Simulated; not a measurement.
# SnSe (Pnma): the gap up the ladder of methods, part 2 of 2

Aim: the gap of SnSe (Pnma) at several levels of theory on one structure, with the time that each takes.

Density functionals, hybrids and G0W0, plane waves, PAW. Known limits of the many-body steps: finite bands, screening cutoff and k mesh; no spin-orbit coupling in G0W0; large ε∞ on the G0W0 mesh.

So far. Step 8 (G0W0@HSE06, 2×4×4 mesh, 453 empty bands, screening to …): Over 9 of 18 irreducible mesh points the G0W0 gap is 1.227 eV, from k = (-0.500, 0.000, -0.500) to k = Γ. The HSE06 gap of this run on the mesh is 1.194 eV. The two states that bound the G0W0 gap lie that far apart at the start, so the correction of the gap is 1.227 − 1.194 = +0.033 eV.

In doubt: masses and optical values from hybrid runs of this build are listed as unsure (step 8), which bears on the screening that GW takes from such a start; the program warns that the response may not be converged on this k-mesh (in some of the runs), which bears on dielectric and field responses.

## 10. The ladder

Each gap is the least one over the points named; times are wall times on shared hosts, not benchmarks. A G0W0 time includes the run's own self-consistent start. Runs with listed points see these and the mesh alone, so an edge that moves elsewhere is missed. Rows marked * are further runs, not shown as steps, whose inputs differ from the G0W0 step on the same start in the columns given; solver thresholds can differ too.

```csv
level,mesh,"files, cutoff","bands summed, screening",points,gap (eV),valence top,conduction bottom,least direct gap (eV),time
LDA,2×6×6,"soft_2 PAW, 420 eV",-,mesh and listed points,0.381,"(0.000, 0.000, 0.350)","(0.000, 0.333, 0.000)",0.609,9.7 s
PBE,2×6×6,"soft_2 PAW, 420 eV",-,mesh and path,0.453,"(0.000, 0.000, 0.350)","(0.000, 0.333, 0.000)",0.654,7.3 s
PBE+SOC,2×6×6,"soft_2 PAW, 420 eV",-,mesh and listed points,0.426,"(0.000, 0.000, 0.350)","(0.000, 0.333, 0.000)",0.638,13 s
HSE06,2×4×4,"soft_2 PAW, 420 eV",-,mesh and listed points,0.862,"(0.000, 0.000, 0.350)","(0.000, 0.333, 0.000)",1.044,45 s
PBE0,2×4×4,"soft_2 PAW, 420 eV",-,mesh and listed points,1.279,"(0.000, 0.000, 0.350)","(0.000, 0.333, 0.000)",1.445,67 s
G0W0@PBE*,2×4×4,"soft_2 PAW, 420 eV","220, 48 eV",12 of 18 irreducible mesh points,0.944,"(-0.500, 0.000, -0.500)",Γ,1.390,26 s
G0W0@PBE*,2×4×4,"soft_2 PAW, 420 eV","513, 96 eV",12 of 18 irreducible mesh points,1.072,"(-0.500, 0.000, -0.500)",Γ,1.482,41 s
G0W0@PBE,2×4×4,"soft_2 PAW, 420 eV","1035, 160 eV",12 of 18 irreducible mesh points,1.152,"(0.000, 0.000, -0.500)",Γ,1.543,1.7 min
G0W0@HSE06,2×4×4,"soft_2 PAW, 420 eV","513, 96 eV",9 of 18 irreducible mesh points,1.227,"(-0.500, 0.000, -0.500)",Γ,1.671,2 min
G0W0@LDA,2×4×4,"soft_2 PAW, 420 eV","513, 96 eV",12 of 18 irreducible mesh points,1.079,"(-0.500, 0.000, -0.500)",Γ,1.483,87 s
```

Computed less measured, in eV, for the reports listed at the start; nothing is added to the computed values:

```csv
row,computed (eV),0.99 eV (2024),1.07 eV (2024),0.923 eV (quoted 2016),0.86 eV (quoted 2017),0.8 eV (2018)
"LDA, gap",0.381,−0.609,−0.689,−0.542,−0.479,−0.419
"PBE, gap",0.453,−0.537,−0.617,−0.470,−0.407,−0.347
"PBE+SOC, gap",0.426,−0.564,−0.644,−0.497,−0.434,−0.374
"HSE06, gap",0.862,−0.128,−0.208,−0.061,+0.002,+0.062
"PBE0, gap",1.279,+0.289,+0.209,+0.356,+0.419,+0.479
"G0W0@PBE (1035 bands, 2×4×4), gap",1.152,+0.162,+0.082,+0.229,+0.292,+0.352
"G0W0@HSE06, gap",1.227,+0.237,+0.157,+0.304,+0.367,+0.427
"G0W0@LDA, gap",1.079,+0.089,+0.009,+0.156,+0.219,+0.279
"G0W0@PBE (1035 bands, 2×4×4), least direct gap",1.543,+0.553,+0.473,+0.620,+0.683,+0.743
"G0W0@HSE06, least direct gap",1.671,+0.681,+0.601,+0.748,+0.811,+0.871
"G0W0@LDA, least direct gap",1.483,+0.493,+0.413,+0.560,+0.623,+0.683
```

## 11. What came out

| Item | Value |
| --- | --- |
| LDA, over mesh and listed points | 0.381 eV |
| PBE, over mesh and path | 0.453 eV |
| PBE+SOC, over mesh and listed points | 0.426 eV |
| HSE06, over mesh and listed points | 0.862 eV |
| PBE0, over mesh and listed points | 1.279 eV |
| G0W0@PBE (1035 bands, 2×4×4), over 12 of 18 irreducible mesh points | 1.152 eV |
| G0W0@HSE06, over 9 of 18 irreducible mesh points | 1.227 eV |
| G0W0@LDA, over 12 of 18 irreducible mesh points | 1.079 eV |
| known limits | finite bands, screening cutoff and k mesh; no spin-orbit coupling in G0W0; large ε∞ on the G0W0 mesh |

**Reading.** The rows run from 0.381 eV (LDA) to 1.279 eV (PBE0). They differ in mesh, bands and screening cutoff of G0W0 and the points over which the gap was sought as well as in level, so only pairs that share these are like for like. PBE against LDA: 0.453 − 0.381 = +0.072 eV, with the same mesh, files and cutoff, and both edges at the same k points. PBE+SOC against PBE: 0.426 − 0.453 = −0.027 eV, with the same mesh, set of files (read in its fully relativistic form for the spin-orbit run) and cutoff, and both edges at the same k points. The spin-orbit run sees mesh and listed points alone, so its gap is an upper bound: the coupling can move an edge off these points, and the change over the zone, its sign included where it is small, is not known. PBE0 against HSE06: 1.279 − 0.862 = +0.417 eV, with the same mesh, files and cutoff, and both edges at the same k points. G0W0@HSE06 against G0W0@PBE with 513 bands: 1.227 − 1.072 = +0.155 eV, with the same mesh, files and cutoffs, and both edges at the same k points. G0W0@LDA against G0W0@HSE06 with 513 bands: 1.079 − 1.227 = −0.148 eV, with the same mesh, files and cutoffs, and both edges at the same k points. G0W0@PBE (1035 bands, 2×4×4) moves the gap of its own start on the mesh by 1.152 − 0.850 = +0.302 eV, with other states at the edges (they lie 0.862 eV apart at the start). Over mesh and path, PBE puts the valence top at k = (0.000, 0.000, 0.350) and conduction bottom at k = (0.000, 0.333, 0.000), where no G0W0 correction was computed. The G0W0 gap over the whole zone is therefore not known from this run; at its settings it can only be equal to or under the 1.152 eV found, and no correction is carried over from another point. For the start itself the gap is 0.453 eV over mesh and path and 0.850 eV on the mesh of the G0W0 run, in runs that differ in mesh (2×6×6 and 2×4×4). G0W0@HSE06 moves the gap of its own start on the mesh by 1.227 − 1.194 = +0.033 eV, between the same two levels. Over mesh and listed points, HSE06 puts the valence top at k = (0.000, 0.000, 0.350) and conduction bottom at k = (0.000, 0.333, 0.000), where no G0W0 correction was computed. The G0W0 gap over the whole zone is therefore not known from this run; at its settings it can only be equal to or under the 1.227 eV found, and no correction is carried over from another point. For the start itself the gap is 0.862 eV over mesh and listed points and 1.194 eV on the mesh of the G0W0 run. G0W0@LDA moves the gap of its own start on the mesh by 1.079 − 0.841 = +0.238 eV, between the same two levels. Over mesh and listed points, LDA puts the valence top at k = (0.000, 0.000, 0.350) and conduction bottom at k = (0.000, 0.333, 0.000), where no G0W0 correction was computed. The G0W0 gap over the whole zone is therefore not known from this run; at its settings it can only be equal to or under the 1.079 eV found, and no correction is carried over from another point. For the start itself the gap is 0.381 eV over mesh and listed points and 0.841 eV on the mesh of the G0W0 run, in runs that differ in mesh (2×6×6 and 2×4×4). What spin-orbit coupling does to the G0W0 levels was not computed, so no sum with the G0W0 gap is formed. Against experiment, G0W0@PBE (1035 bands, 2×4×4) at 1.152 eV lies +0.162 eV from 0.99 eV (2024), +0.082 eV from 1.07 eV (2024), +0.229 eV from 0.923 eV (quoted 2016), +0.292 eV from 0.86 eV (quoted 2017) and +0.352 eV from 0.8 eV (2018). The reports themselves run from 0.8 eV to 1.07 eV. The differences hold parts that these runs do not separate: finite bands, cutoffs and mesh, points of the zone that were not corrected, the start of G0W0, spin-orbit coupling missing from it, static nuclei, no electron-hole attraction, and what each experiment reads as the gap. How much each gives is not known from the steps shown. For G0W0@PBE: from 220 bands and 48 eV to 1035 bands and 160 eV the gap moves by 1.152 − 0.944 = +0.208 eV (rung by rung 0.944, 1.072, 1.152 eV); bands and screening cutoff rise together, so their parts are not told apart. The states that bound the gap change along the series, so no limit is drawn and it is not known. The other G0W0 rows are shown at one basis each (513 bands), so their distance from the limit is not known here. The G0W0 runs are scalar-relativistic. The largest eigenvalue of the RPA ε∞ is large: 25 in G0W0@PBE (2×4×4, 1035 bands), 27 in G0W0@LDA (2×4×4, 513 bands), 25 in G0W0@PBE (2×4×4, 220 bands) and 25 in G0W0@PBE (2×4×4, 513 bands). A perturbation-theory run of this series on PBE, not shown as a step (2×6×6 (response on 1008 points) mesh, soft_2 PAW), gives 19.0, 20.7 and 23.6 (stated error 0.9). No pair of G0W0 runs that differ in the mesh alone is shown (2×4×4 is a supercell whose nearest images lie 17 Å apart), so the error from the mesh is not known here. G0W0@PBE runs of this series with other atomic data on the same mesh, not shown as steps, give 1.060 eV (hard PAW, 640 eV, 529 bands, screening to 96 eV; the table's row with the same empty bands and screening cutoff has 1.072 eV); where bands and cutoffs differ too, the part of the files is not isolated. Failed or unusable runs of this series, left out of the table: DDH-PBE0 (2×4×4 mesh, soft_2 PAW files) reached its time limit after 19 min.

Measured cost of this study's runs, whether or not they are used above (SnSe, 8 atoms), on shared hosts:

| run | level | k-mesh | cutoff | empty bands | screening cutoff | frequencies | hardware | wall time |
| --- | --- | --- | --- | --- | --- | --- | --- | --- |
| SCF and bands | PBE | 2×6×6 | 420 eV | – | – | – | 1 × NVIDIA H100 80GB HBM3 (shared by up to 6 runs) with 3 threads of AMD EPYC 7R13 (Zen 3) | 7.3 s |
| G0W0 | PBE | 2×4×4 | 420 eV | 975 | 160 eV | contour deformation | 1 × NVIDIA H100 80GB HBM3 (shared by up to 6 runs) with 3 threads of AMD EPYC 7R13 (Zen 3) | 1.7 min |
| SCF and bands | HSE06 | 2×4×4 | 420 eV | – | – | – | 1 × NVIDIA H100 80GB HBM3 (shared by up to 6 runs) with 3 threads of AMD EPYC 7R13 (Zen 3) | 45 s |
| SCF and bands | PBE, spin-orbit | 2×6×6 | 420 eV | – | – | – | 1 × NVIDIA H100 80GB HBM3 (shared by up to 6 runs) with 3 threads of AMD EPYC 7R13 (Zen 3) | 13 s |
| G0W0 | PBE | 2×4×4 | 420 eV | 160 | 48 eV | contour deformation | 1 × NVIDIA H100 80GB HBM3 (shared by up to 6 runs) with 3 threads of AMD EPYC 7R13 (Zen 3) | 26 s |
| G0W0 | PBE | 2×4×4 | 420 eV | 453 | 96 eV | contour deformation | 1 × NVIDIA H100 80GB HBM3 (shared by up to 6 runs) with 3 threads of AMD EPYC 7R13 (Zen 3) | 41 s |
| G0W0 | HSE06 | 2×4×4 | 420 eV | 453 | 96 eV | contour deformation | 1 × NVIDIA H100 80GB HBM3 (shared by up to 6 runs) with 3 threads of AMD EPYC 7R13 (Zen 3) | 2 min |
| dielectric response | PBE | 2×6×6 | 420 eV | – | – | – | 1 × NVIDIA H100 80GB HBM3 (shared by up to 6 runs) with 3 threads of AMD EPYC 7R13 (Zen 3) | 1.7 min |
| G0W0 | PBE | 2×4×4 | 640 eV | 453 | 96 eV | contour deformation | 1 × NVIDIA H100 80GB HBM3 (shared by up to 6 runs) with 3 threads of AMD EPYC 7R13 (Zen 3) | 2.1 min |
| SCF and bands | PBE0 | 2×4×4 | 420 eV | – | – | – | 1 × NVIDIA H100 80GB HBM3 (shared by up to 6 runs) with 3 threads of AMD EPYC 7R13 (Zen 3) | 67 s |
| SCF and bands | LDA | 2×6×6 | 420 eV | – | – | – | 1 × NVIDIA H100 80GB HBM3 (shared by up to 6 runs) with 3 threads of AMD EPYC 7R13 (Zen 3) | 9.7 s |
| G0W0 | LDA | 2×4×4 | 420 eV | 453 | 96 eV | contour deformation | 1 × NVIDIA H100 80GB HBM3 (shared by up to 6 runs) with 3 threads of AMD EPYC 7R13 (Zen 3) | 87 s |
| SCF and bands (stopped at its time limit) | dielectric-dependent PBE0 | 2×4×4 | – | – | – | – | 3 threads of AMD EPYC 7R13 (Zen 3) | 19 min |

[Paths, hosts, dates, memory and timing lines, banners, echoed tables and standing remarks are left out of the program output.]

[Logs are printed without paths, hosts, clocks, repeated set-up lines and the standing remarks that a program may print on its own settings, such as how far it seeks lower states.]

[Runs of the session that timed out or met a known fault of the program may be left out.]

[Cells called generated may have been cut or substituted from an entry of the Crystallography Open Database or the Materials Project.]

[Hosts, paths, dates, database ids (printed as entryN), source tags and the programs' standing remarks are cut or masked in the printed files.]

[Where an RPA ε∞ is given, it is that of the G0W0 mesh and is not shown converged in it. Names of k-points follow the symmetry that the program found, which can be lower than the space group named. Band edges on a path are those of the sampled points; other points can move an edge, and change direct to indirect where valleys lie close.]

[Hybrid gaps are those of their k-mesh and are not shown converged in it.]
